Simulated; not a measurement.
## GaFe3: parallel and opposed starts

Aim: find out whether GaFe3 carries moments, and which collinear order costs least.

Calculated with an electronic-structure code; PBEsol; plane-wave spin-polarised DFT, collinear, PAW, self-consistent single point; PAW set soft_1.

## 1. The starting structure

Symmetry: Fm-3m, No. 225, cubic system. The conventional cell has a = 5.783 Å, b = 5.783 Å, c = 5.783 Å, α = 90.00°, β = 90.00°, γ = 90.00°. Nearest to Ga lie 8 Fe at 2.50 Å. Nearest to Fe lie 8 Fe at 2.50 Å. Nearest to Fe lie 4 Ga at 2.50 Å and 4 Fe at 2.50 Å. Farther neighbours are not listed.

As a file:

```cif
data_structure
_symmetry_space_group_name_H-M 'P 1'
_symmetry_Int_Tables_number 1
_cell_length_a 4.0893
_cell_length_b 4.0893
_cell_length_c 4.0893
_cell_angle_alpha 60.000
_cell_angle_beta 60.000
_cell_angle_gamma 60.000
_cell_volume 48.36
loop_
_atom_site_label
_atom_site_type_symbol
_atom_site_fract_x
_atom_site_fract_y
_atom_site_fract_z
_atom_site_occupancy
Ga1 Ga 0.00000 0.00000 0.00000 1
Fe2 Fe 0.50000 0.50000 0.50000 1
Fe3 Fe 0.75000 0.75000 0.75000 1
Fe4 Fe 0.25000 0.25000 0.25000 1
```

## 2. Order 1, typed as ferro +++

The first start has every moment pointing the same way.

The input, input.yaml:

```yaml
crystal:
  lattice:
    - [0.0, 2.891594, 2.891594]
    - [2.891594, 0.0, 2.891594]
    - [2.891594, 2.891594, 0.0]
  atoms:
    - { symbol: Ga, position: [0.0, 0.0, 0.0] }
    - { symbol: Fe, position: [0.5, 0.5, 0.5], spin: 2.8 }
    - { symbol: Fe, position: [0.75, 0.75, 0.75], spin: 2.8 }
    - { symbol: Fe, position: [0.25, 0.25, 0.25], spin: 2.8 }
magnetization:
  spin_polarized: true
kpoints:
  mp_grid: { grid: [12, 12, 12] }
hamiltonian:
  xc: pbesol
  pseudopotentials: { kind: paw, paw: { folder: soft_1 }, xc_functional: pbe }
scf:
  occupations: { method: fermi_dirac, width: 0.1 }
  lower_state_search: "off"
checkpoint:
  write: ground.run
  compress: false
  write_wavefunctions: false
  write_every: 100000
output:
  write_density: true
  write_potential: true
  elf: true
  volumetric_format: npy
```

On the command line:

```console
$ dft run input.yaml --threads 4 --pin off --max-ram 8192MiB --backend cpu --events-out ev --progress --plain --runs-dir out
```

Numbers of over 12 decimals in the logs are rounded to 6 here.

What it wrote:

```text
Engine: dft, aarch64-unknown-linux-gnu
Pseudopotentials: kind: paw
Pseudopotential: Ga, paw, valence charge 13, recommended cutoff 420 eV (normal), soft_1/Ga.paw
Pseudopotential: Fe, paw, valence charge 16, recommended cutoff 420 eV (normal), soft_1/Fe.paw
Functional definition: PBEsol
  exchange = pbesol_x
  correlation = pbesol_c
Crystal: 4 atoms, lattice volume = 48.355 Å³
Basis set: ecut = 420 eV, 941 PW (Γ)
Bands: 42, of which v1, the nominal top of the filled ones, is band 31 counted from 1 (30 counted from 0)
Symmetry: 48 space group operations
Space group: Fm-3m (ITA 225), of the structure as read, at distance tolerance 3.6e-5 Å
Magnetic group: BNS 225.116 (UNI 1618), of the structure as read, at distance tolerance 3.6e-5 Å
k-points: 72 of 1728
Non-local potential: Ga, projectors of the file, l = 0: 2, l = 1: 2, l = 2: 3, l = 3: 1
Non-local potential: Fe, projectors of the file, l = 0: 3, l = 1: 2, l = 2: 3, l = 3: 1
PAW form: soft (Blöchl's): semilocal exchange-correlation on the pseudo side does not see the compensation charge
PAW frozen core: Ga, regenerated for the run's functional, and the local potential with it (the file was generated under x = pbe(κ = 0.804, μ = 0.219515), c = pbe(β = 0.066725))
PAW frozen core: Fe, regenerated for the run's functional, and the local potential with it (the file was generated under x = pbe(κ = 0.804, μ = 0.219515), c = pbe(β = 0.066725))
PAW one-centre angular grid: Ga, 590 points (default); XC on 64 Gauss nodes
PAW one-centre angular grid: Fe, 590 points (default); XC on 64 Gauss nodes
Initial density: superposition of atomic densities (chi_scale 0.1, normalization cell)
Starting moments: Σ|m| = 8.4 μB on 3 of 4 sites
Initial wavefunctions: pseudopotential atomic-orbital guess
Functional: x = pbesol(κ = 0.804, μ = 0.123457), c = pbesol(β = 0.046)
iter 1 solved again at ethr=1.59e-3 eV; its pass at ethr=3.10e-3 eV (dr2=9.70e-1 eV) is discarded
SCF iter   1: F=—  HF=-17090.013145 eV  |F-HF|=—  |Δ(HF+E_count)|=         —  Δρ=4.36e-2 (↑4.36e-2 ↓3.79e-2)  dr2=9.72e-1  dr2_m=5.56e-1  M=6.851 μB ∫|m|=7.077 μB  β_m=0.30  ethr=1.59e-3  ⟨swp⟩=1.5  Hψ=27758  notcnv=0
preconditioner: auto → Kerker (q_TF=auto, 2.836 Å⁻¹)  [metal: Δε(μ)=0.012 eV  Ē_g=10.733 eV  σ=0.100 eV  W_gap=0.03  n_scr=14 (ndim 8)  ℏωp=32.5 eV  f_vac=0.000  D(μ)=3.99/eV (n_scr^D=58)]
spin=Collinear: Kerker preconditioning applied to the charge; magnetization (m = ρ↑ − ρ↓) channel mixes plain (no charge-response kernel on spin).
SCF iter   2: F=—  HF=-17090.067809 eV  |F-HF|=—  |Δ(HF+E_count)|=   5.47e-2  Δρ=3.38e-2 (↑3.38e-2 ↓2.90e-2)  dr2=5.29e-1  dr2_m=3.21e-1  M=6.755 μB ∫|m|=7.042 μB  β_m=0.30  ethr=1.59e-3  ⟨swp⟩=2.0  Hψ=10364  notcnv=0
SCF iter   3: F=—  HF=-17090.042279 eV  |F-HF|=—  |Δ(HF+E_count)|=   2.55e-2  Δρ=2.00e-2 (↑1.99e-2 ↓2.00e-2)  dr2=5.32e-2  dr2_m=1.62e-1  M=6.723 μB ∫|m|=7.055 μB  β_m=0.30  ethr=8.67e-4  ⟨swp⟩=2.2  Hψ=10486  notcnv=0  defer=23
SCF iter   4: F=—  HF=-17090.103684 eV  |F-HF|=—  |Δ(HF+E_count)|=   6.14e-2  Δρ=2.02e-2 (↑1.40e-2 ↓2.02e-2)  dr2=6.07e-2  dr2_m=1.20e-1  M=6.634 μB ∫|m|=7.010 μB  β_m=0.30  ethr=8.72e-5  ⟨swp⟩=2.0  Hψ=10890  notcnv=0  defer=134
SCF iter   5: F=—  HF=-17090.141912 eV  |F-HF|=—  |Δ(HF+E_count)|=   3.82e-2  Δρ=1.34e-2 (↑1.11e-2 ↓1.34e-2)  dr2=6.65e-3  dr2_m=6.51e-2  M=6.598 μB ∫|m|=6.999 μB  β_m=0.30  ethr=8.72e-5  ⟨swp⟩=1.6  Hψ=6299  notcnv=0  defer=135
SCF iter   6: F=—  HF=-17090.162129 eV  |F-HF|=—  |Δ(HF+E_count)|=   2.02e-2  Δρ=9.62e-3 (↑9.44e-3 ↓9.62e-3)  dr2=1.08e-3  dr2_m=3.97e-2  M=6.562 μB ∫|m|=6.984 μB  β_m=0.30  ethr=1.09e-5  ⟨swp⟩=2.1  Hψ=8152  notcnv=0  defer=135
SCF iter   7: F=—  HF=-17090.173926 eV  |F-HF|=—  |Δ(HF+E_count)|=   1.18e-2  Δρ=7.98e-3 (↑7.85e-3 ↓7.98e-3)  dr2=6.52e-4  dr2_m=2.77e-2  M=6.522 μB ∫|m|=6.962 μB  β_m=0.30  ethr=1.77e-6  ⟨swp⟩=2.0  Hψ=10121  notcnv=0  defer=135
SCF iter   8: F=—  HF=-17090.181487 eV  |F-HF|=—  |Δ(HF+E_count)|=   7.56e-3  Δρ=6.62e-3 (↑6.48e-3 ↓6.62e-3)  dr2=7.05e-4  dr2_m=1.89e-2  M=6.491 μB ∫|m|=6.944 μB  β_m=0.30  ethr=1.07e-6  ⟨swp⟩=2.3  Hψ=8436  notcnv=0  defer=135
SCF iter   9: F=—  HF=-17090.186144 eV  |F-HF|=—  |Δ(HF+E_count)|=   4.66e-3  Δρ=5.67e-3 (↑5.67e-3 ↓4.25e-3)  dr2=4.12e-3  dr2_m=1.03e-2  M=6.476 μB ∫|m|=6.937 μB  β_m=0.30  ethr=1.07e-6  ⟨swp⟩=2.0  Hψ=8395  notcnv=0  defer=138
[...]
spin-set hold released at iteration 9 (site moments contracting): the magnetisation degrees of freedom join the quasi-Newton model from the next iteration; the mixer history was flushed
SCF iter  10: F=—  HF=-17090.188872 eV  |F-HF|=—  |Δ(HF+E_count)|=   2.73e-3  Δρ=6.49e-3 (↑4.10e-3 ↓6.49e-3)  dr2=8.63e-3  dr2_m=1.11e-2  M=6.439 μB ∫|m|=6.911 μB  β_m=0.65  ethr=1.07e-6  ⟨swp⟩=2.0  Hψ=10160  notcnv=0  defer=147
SCF iter  11: F=—  HF=-17090.193484 eV  |F-HF|=—  |Δ(HF+E_count)|=   4.61e-3  Δρ=5.34e-3 (↑5.34e-3 ↓4.01e-3)  dr2=3.53e-2  dr2_m=1.83e-3  M=6.431 μB ∫|m|=6.906 μB  β_m=0.37  ethr=1.07e-6  ⟨swp⟩=2.1  Hψ=11162  notcnv=0  defer=156
SCF iter  12: F=—  HF=-17090.192807 eV  |F-HF|=—  |Δ(HF+E_count)|=   6.77e-4  Δρ=2.72e-3 (↑1.35e-3 ↓2.72e-3)  dr2=1.58e-3  dr2_m=1.74e-3  M=6.364 μB ∫|m|=6.855 μB  β_m=0.71  ethr=1.07e-6  ⟨swp⟩=2.0  Hψ=11165  notcnv=0  defer=183
SCF iter  13: F=—  HF=-17090.193430 eV  |F-HF|=—  |Δ(HF+E_count)|=   6.22e-4  Δρ=1.18e-3 (↑1.18e-3 ↓5.58e-4)  dr2=6.82e-4  dr2_m=1.39e-4  M=6.324 μB ∫|m|=6.813 μB  β_m=0.57  ethr=1.07e-6  ⟨swp⟩=2.0  Hψ=8964  notcnv=0  defer=189
SCF iter  14: F=—  HF=-17090.193266 eV  |F-HF|=—  |Δ(HF+E_count)|=   1.63e-4  Δρ=2.96e-4 (↑2.96e-4 ↓2.71e-4)  dr2=1.11e-4  dr2_m=6.08e-6  M=6.316 μB ∫|m|=6.804 μB  β_m=0.74  ethr=1.07e-6  ⟨swp⟩=2.0  Hψ=8636  notcnv=0  defer=193
SCF iter  15: F=—  HF=-17090.193289 eV  |F-HF|=—  |Δ(HF+E_count)|=   2.25e-5  Δρ=2.87e-4 (↑2.27e-4 ↓2.87e-4)  dr2=1.16e-4  dr2_m=1.56e-6  M=6.315 μB ∫|m|=6.802 μB  β_m=0.80  ethr=1.82e-7  ⟨swp⟩=2.0  Hψ=6619  notcnv=0  defer=195
SCF iter  16: F=—  HF=-17090.193281 eV  |F-HF|=—  |Δ(HF+E_count)|=   8.08e-6  Δρ=7.06e-5 (↑6.50e-5 ↓7.06e-5)  dr2=7.23e-6  dr2_m=1.41e-7  M=6.314 μB ∫|m|=6.800 μB  β_m=0.70  ethr=1.82e-7  ⟨swp⟩=2.0  Hψ=6549  notcnv=0  defer=195
SCF iter  17: F=—  HF=-17090.193281 eV  |F-HF|=—  |Δ(HF+E_count)|=   2.65e-7  Δρ=4.94e-5 (↑1.89e-5 ↓4.94e-5)  dr2=2.40e-6  dr2_m=1.10e-7  M=6.313 μB ∫|m|=6.800 μB  β_m=0.85  ethr=1.18e-8  ⟨swp⟩=2.0  Hψ=7141  notcnv=0  defer=196
SCF iter  18: F=—  HF=-17090.193281 eV  |F-HF|=—  |Δ(HF+E_count)|=   1.70e-8  Δρ=1.81e-5 (↑9.64e-6 ↓1.81e-5)  dr2=3.87e-7  dr2_m=8.72e-9  M=6.313 μB ∫|m|=6.800 μB  β_m=0.73  ethr=3.93e-9  ⟨swp⟩=1.0  Hψ=5811  notcnv=0  defer=196
SCF iter  19: F=-17090.193281 eV  HF=-17090.193281 eV  |F-HF|=2.36e-9  |Δ(HF+E_count)|=   2.12e-8  Δρ=1.59e-6 (↑1.59e-6 ↓1.57e-6)  dr2=3.02e-9  dr2_m=2.01e-10  M=6.313 μB ∫|m|=6.800 μB  ethr=1.64e-10  ⟨swp⟩=5.7  Hψ=18237  notcnv=0
SCF 1 converged in 19 iterations: F = -17090.193281 eV  dr2 = 3.02e-9
  greatest PAW one-centre occupation: 1.001 electrons in one spin orbital (limit 2), on the Fe atom at site 1 (counted from 0), in its partial waves of l = 1
SCF converged after 19 iterations
Magnetization: 6.3134 μB (33.6567 up, 27.3433 down)
Absolute magnetization: 6.8025 μB (∫|ρ↑−ρ↓|, with the PAW one-centre terms)
Spin contamination: 0.1191 ħ² per cell (⟨S²⟩ above its minimum at these occupations)
Per-site moments (μB) at R_I (Å): [(-0.066213, 1.032980), (2.436828, 1.032980), (2.030883, 1.032980), (2.030883, 1.032980)]
Free energy (F): -17090.193281 eV
Harris-Foulkes:  -17090.193281 eV  (|F-HF|=2.36e-9)
Internal energy: -17090.063449 eV  (E = F + TS)
E sigma→0 (E₀):  -17090.128365 eV
Entropy (-TS):   -0.129832 eV (-32.458 meV/atom)
Fermi energy:    16.871572 eV
--- Per-component energies (eV) ---
  E_band       = -652.371860
  E_kinetic    = 1105.538199
  E_local      = -7566.747514  (includes V_loc(G=0)·N_el)
  E_nonlocal   = 784.798292
  E_hartree    = 3444.470823
  E_xc         = -393.069351
  E_vxc        = -482.044647  (∫ρ·V_xc dr)
  E_paw        = -6006.118012  (= ΣΔE_a)
  E_vpaw       = -1382.853498  (= ΣTr[D̂ρ^β])
  E_aug_tail   = -0.003021  (compensation charges beyond the density's cutoff)
  E_ewald      = -8460.333451
  E_core_change = 1.400585  (= ΣΔE_core)
  E_smearing   = -0.129832  (= −TS)
  E_closure    = 0.000000  (closes the sum)
  Σ components = -17090.193281   (vs F -17090.193281, Δ=0.00e0)
--- Band table (eV; the first three rows and the last of 144) ---
  k-point 0 ↑: bands = [... 27 lower, 15.6643, 15.9734, 15.9734, 15.9734, 16.1497, 16.1497, 21.3672, 22.1301, ... 7 higher]
  k-point 1 ↑: bands = [... 27 lower, 15.6538, 15.8522, 15.8921, 15.8921, 16.1823, 16.1823, 20.7460, 21.8950, ... 7 higher]
  k-point 2 ↑: bands = [... 27 lower, 15.6046, 15.6046, 15.7488, 15.7488, 16.2065, 16.2065, 19.5591, 21.5427, ... 7 higher]
  k-point 71 ↓: bands = [... 27 lower, 16.6696, 17.3325, 18.0382, 18.0382, 18.0824, 18.1753, 18.6903, 18.6903, ... 7 higher]
```

Run time: 8.6 s. Hardware: 4 threads of Arm Neoverse V1, shared host; peak memory 0.49 GiB.

Reading the cycles: dr2 is the Hartree energy of the density residual (eV), the measure of convergence; HF is the Harris–Foulkes estimate of the energy, which meets the free energy F at convergence.

Site moment by atom:

| atom | site moment (μB) |
| --- | --- |
| Ga1 | -0.07 |
| Fe2 | 2.44 |
| Fe3 | 2.03 |
| Fe4 | 2.03 |

The run ends ferromagnetic, with moments up to 2.44 μB.

Spin density in the ac plane of the conventional cell at fractional y = 0.000, with atoms of Ga and Fe within 0.2 Å of it.

Ten even steps from '_' (0.0 e/Å³) to '@' (4.3 e/Å³), each cell a mean:
```
____________..++##::____________
______________..::______________
________________________________
________________________________
________________________________
________________________________
==..__________________________::
@@==________________________::##
##::________________________..++
::____________________________..
________________________________
________________________________
________________________________
________________________________
______________::==..____________
____________::##@@==____________
```
Columns run along a (5.8 Å), rows up along c (5.8 Å), edges of the conventional cell, whose origin can differ from the input's. Atoms in or near the plane, at fractional coordinates: Ga at (0.00, 0.00), Ga at (0.50, 0.50), Fe at (0.50, 0.00), Fe at (0.00, 0.50).

Valence density in the ac plane of the conventional cell at fractional y = 0.000, with atoms of Ga and Fe within 0.2 Å of it. It is the smooth field of the valence electrons, not physical close to the nuclei.

Ten steps, logarithmic in the rise over the least value, from '_' (0 e/Å³) to '@' (34 e/Å³), each cell a mean:
```
%%++..______==%%%%**::______--##
==::________::==++--________..--
________________..______________
________________________________
________________________________
::..__________......__________::
##++..______::++**--..______--**
@@##::______==%%@@**..____..++%%
%%**::______--##%%++..______==%%
++--________..--==::________::==
..______________________________
________________________________
________________________________
....__________::::..__________..
**--..______--**##++..______::++
@@**..____..++%%@@##::______==%%
```
Columns run along a (5.8 Å), rows up along c (5.8 Å), edges of the conventional cell, whose origin can differ from the input's. Atoms in or near the plane, at fractional coordinates: Ga at (0.00, 0.00), Ga at (0.50, 0.50), Fe at (0.50, 0.00), Fe at (0.00, 0.50).

ELF in the ac plane of the conventional cell at fractional y = 0.000, with atoms of Ga and Fe within 0.2 Å of it. It is the smooth field of the valence electrons, not physical close to the nuclei.

Values, 16 rows by 16 columns, each cell a mean:
```
0.04 0.12 0.25 0.34 0.29 0.17 0.31 0.63 0.72 0.44 0.19 0.22 0.35 0.29 0.18 0.05
0.16 0.23 0.31 0.38 0.34 0.24 0.22 0.31 0.33 0.25 0.20 0.31 0.38 0.34 0.26 0.18
0.28 0.32 0.37 0.37 0.36 0.33 0.24 0.17 0.15 0.20 0.30 0.36 0.36 0.37 0.34 0.29
0.34 0.37 0.37 0.34 0.34 0.36 0.34 0.29 0.28 0.33 0.36 0.35 0.34 0.36 0.38 0.35
0.20 0.26 0.34 0.35 0.34 0.37 0.38 0.34 0.33 0.36 0.38 0.35 0.35 0.36 0.31 0.22
0.19 0.20 0.25 0.34 0.37 0.37 0.31 0.25 0.24 0.28 0.34 0.38 0.36 0.30 0.20 0.19
0.51 0.35 0.20 0.26 0.37 0.32 0.23 0.12 0.09 0.17 0.28 0.36 0.33 0.20 0.25 0.44
0.83 0.51 0.19 0.20 0.34 0.28 0.16 0.04 0.10 0.09 0.24 0.33 0.28 0.15 0.33 0.72
0.72 0.44 0.19 0.22 0.35 0.29 0.18 0.05 0.04 0.12 0.25 0.34 0.29 0.17 0.31 0.63
0.33 0.25 0.20 0.31 0.38 0.34 0.26 0.18 0.16 0.23 0.31 0.38 0.34 0.24 0.22 0.31
0.15 0.20 0.30 0.36 0.36 0.37 0.34 0.29 0.28 0.32 0.37 0.37 0.36 0.33 0.24 0.17
0.28 0.33 0.36 0.35 0.34 0.36 0.38 0.35 0.34 0.37 0.37 0.34 0.34 0.36 0.34 0.29
0.33 0.36 0.38 0.35 0.35 0.36 0.31 0.22 0.20 0.26 0.34 0.35 0.34 0.37 0.38 0.34
0.24 0.28 0.34 0.38 0.36 0.30 0.20 0.19 0.19 0.20 0.25 0.34 0.37 0.37 0.31 0.25
0.09 0.17 0.28 0.36 0.33 0.20 0.25 0.44 0.51 0.35 0.20 0.26 0.37 0.32 0.23 0.12
0.10 0.09 0.24 0.33 0.28 0.15 0.33 0.72 0.83 0.51 0.19 0.20 0.34 0.28 0.16 0.04
```
Columns run along a (5.8 Å), rows up along c (5.8 Å), edges of the conventional cell, whose origin can differ from the input's. Atoms in or near the plane, at fractional coordinates: Ga at (0.00, 0.00), Ga at (0.50, 0.50), Fe at (0.50, 0.00), Fe at (0.00, 0.50).

## 3. Run 2 (ferri +−−)

Now an order with opposed moments, at the same cutoff and smearing.

input.yaml, the sections that differ from step 2:

```yaml
crystal:
  lattice:
    - [0.0, 2.891594, 2.891594]
    - [2.891594, 0.0, 2.891594]
    - [2.891594, 2.891594, 0.0]
  atoms:
    - { symbol: Ga, position: [0.0, 0.0, 0.0] }
    - { symbol: Fe, position: [0.5, 0.5, 0.5], spin: 2.8 }
    - { symbol: Fe, position: [0.75, 0.75, 0.75], spin: -2.8 }
    - { symbol: Fe, position: [0.25, 0.25, 0.25], spin: -2.8 }
# magnetization, kpoints, hamiltonian, scf, checkpoint: as in step 2
# output: removed
```

What it wrote:

```text
[...]
Crystal: 4 atoms, lattice volume = 48.355 Å³
Basis set: ecut = 420 eV, 941 PW (Γ)
Bands: 42, of which v1, the nominal top of the filled ones, is band 31 counted from 1 (30 counted from 0)
Symmetry: 48 space group operations
[...]
k-points: 72 of 1728
[...]
Starting moments: Σ|m| = 8.4 μB on 3 of 4 sites
[...]
SCF iter   1: F=—  HF=-17089.223880 eV  |F-HF|=—  |Δ(HF+E_count)|=         —  Δρ=6.79e-2 (↑6.79e-2 ↓5.52e-2)  dr2=1.99e0  dr2_m=1.26e0  M=-1.319 μB ∫|m|=6.788 μB  β_m=0.30  ethr=3.10e-3  ⟨swp⟩=4.9  Hψ=20475  notcnv=0  defer=80
[...]
SCF iter  15: F=—  HF=-17089.384965 eV  |F-HF|=—  |Δ(HF+E_count)|=   6.30e-3  Δρ=1.53e-2 (↑1.53e-2 ↓1.21e-2)  dr2=5.11e-2  dr2_m=7.37e-2  M=-0.348 μB ∫|m|=5.606 μB  β_m=0.30  ethr=2.55e-6  ⟨swp⟩=1.9  Hψ=7142  notcnv=0  defer=231
[...]
spin-set hold released at iteration 15 (site moments' squared step at or under half its running peak, from the soft ceiling on): the magnetisation degrees of freedom join the quasi-Newton model from the next iteration; the mixer history was flushed
SCF iter  16: F=—  HF=-17089.396648 eV  |F-HF|=—  |Δ(HF+E_count)|=   1.17e-2  Δρ=1.88e-2 (↑5.64e-3 ↓1.88e-2)  dr2=1.66e-1  dr2_m=4.67e-2  M=-0.453 μB ∫|m|=5.494 μB  β_m=0.35  ethr=2.55e-6  ⟨swp⟩=2.1  Hψ=11519  notcnv=0  defer=231
[...]
SCF iter  53: F=—  HF=-17089.285419 eV  |F-HF|=—  |Δ(HF+E_count)|=   6.03e-2  Δρ=2.18e-2 (↑1.50e-2 ↓2.18e-2)  dr2=5.33e-2  dr2_m=1.42e-1  M=-1.522 μB ∫|m|=6.446 μB  ethr=1.64e-6  ⟨swp⟩=1.0  Hψ=18150  notcnv=0
[...]
iteration 53: the SCF's residuals had fallen too slowly under its mixing. It goes on by minimising its free energy, and can end on another state than longer mixing would; under `scf.algorithm: density_mixing` no SCF does so, but by `scf.convergence.dm_fallback`
SCF iter  54: F=—  HF=-17089.339103 eV  |F-HF|=—  |Δ(HF+E_count)|=   5.37e-2  Δρ=1.37e-2 (↑1.33e-2 ↓1.37e-2)  dr2=6.92e-2  dr2_m=6.61e-2  M=-1.174 μB ∫|m|=6.115 μB  ethr=1.64e-6  ⟨swp⟩=4.8  Hψ=43992  notcnv=0
[...]
SCF iter  59: F=-17090.193281 eV  HF=-17090.193281 eV  |F-HF|=2.36e-8  |Δ(HF+E_count)|=  2.91e-11  Δρ=4.21e-6 (↑4.21e-6 ↓1.68e-6)  dr2=8.98e-9  dr2_m=1.31e-9  M=6.313 μB ∫|m|=6.800 μB  ethr=1.47e-11  ⟨swp⟩=1.3  Hψ=18175  notcnv=0
SCF 1 converged in 59 iterations: F = -17090.193281 eV  dr2 = 8.98e-9
[...]
SCF converged after 59 iterations
Magnetization: 6.3134 μB (33.6567 up, 27.3433 down)
Absolute magnetization: 6.8025 μB (∫|ρ↑−ρ↓|, with the PAW one-centre terms)
[...]
Per-site moments (μB) at R_I (Å): [(-0.066216, 1.032980), (2.436839, 1.032980), (2.030876, 1.032980), (2.030876, 1.032980)]
Free energy (F): -17090.193281 eV
[...]
Internal energy: -17090.063449 eV  (E = F + TS)
E sigma→0 (E₀):  -17090.128365 eV
Entropy (-TS):   -0.129831 eV (-32.458 meV/atom)
Fermi energy:    16.871583 eV
[...]
--- Band table (eV; the first three rows and the last of 144) ---
  k-point 0 ↑: bands = [... 27 lower, 15.6644, 15.9734, 15.9734, 15.9734, 16.1497, 16.1497, 21.3673, 22.1302, ... 7 higher]
  k-point 1 ↑: bands = [... 27 lower, 15.6538, 15.8522, 15.8922, 15.8922, 16.1823, 16.1823, 20.7460, 21.8951, ... 7 higher]
  k-point 2 ↑: bands = [... 27 lower, 15.6046, 15.6046, 15.7488, 15.7488, 16.2065, 16.2065, 19.5592, 21.5427, ... 7 higher]
  k-point 71 ↓: bands = [... 27 lower, 16.6696, 17.3325, 18.0382, 18.0382, 18.0825, 18.1753, 18.6903, 18.6903, ... 7 higher]
```

The job ended after 61 s (4 threads; peak memory 1.1 GiB).

Site moment by atom:

| atom | site moment (μB) |
| --- | --- |
| Ga1 | -0.07 |
| Fe2 | 2.44 |
| Fe3 | 2.03 |
| Fe4 | 2.03 |

The run ends ferromagnetic, with moments up to 2.44 μB; some typed moments turned over.

[end of part 1 of 2]

[Logs and program files are shortened in this print: banners, set-up blocks, solver, clock and traceback lines can be left out without a mark of their own.]

[Logs are printed without paths, hosts, clocks, repeated set-up lines and the standing remarks that a program may print on its own settings, such as how far it seeks lower states.]

[Hosts, paths, dates, database ids (printed as entryN), source tags and the programs' standing remarks are cut or masked in the printed files.]

[Where a cell is said to come from a database of computed structures, the database is the Materials Project.]
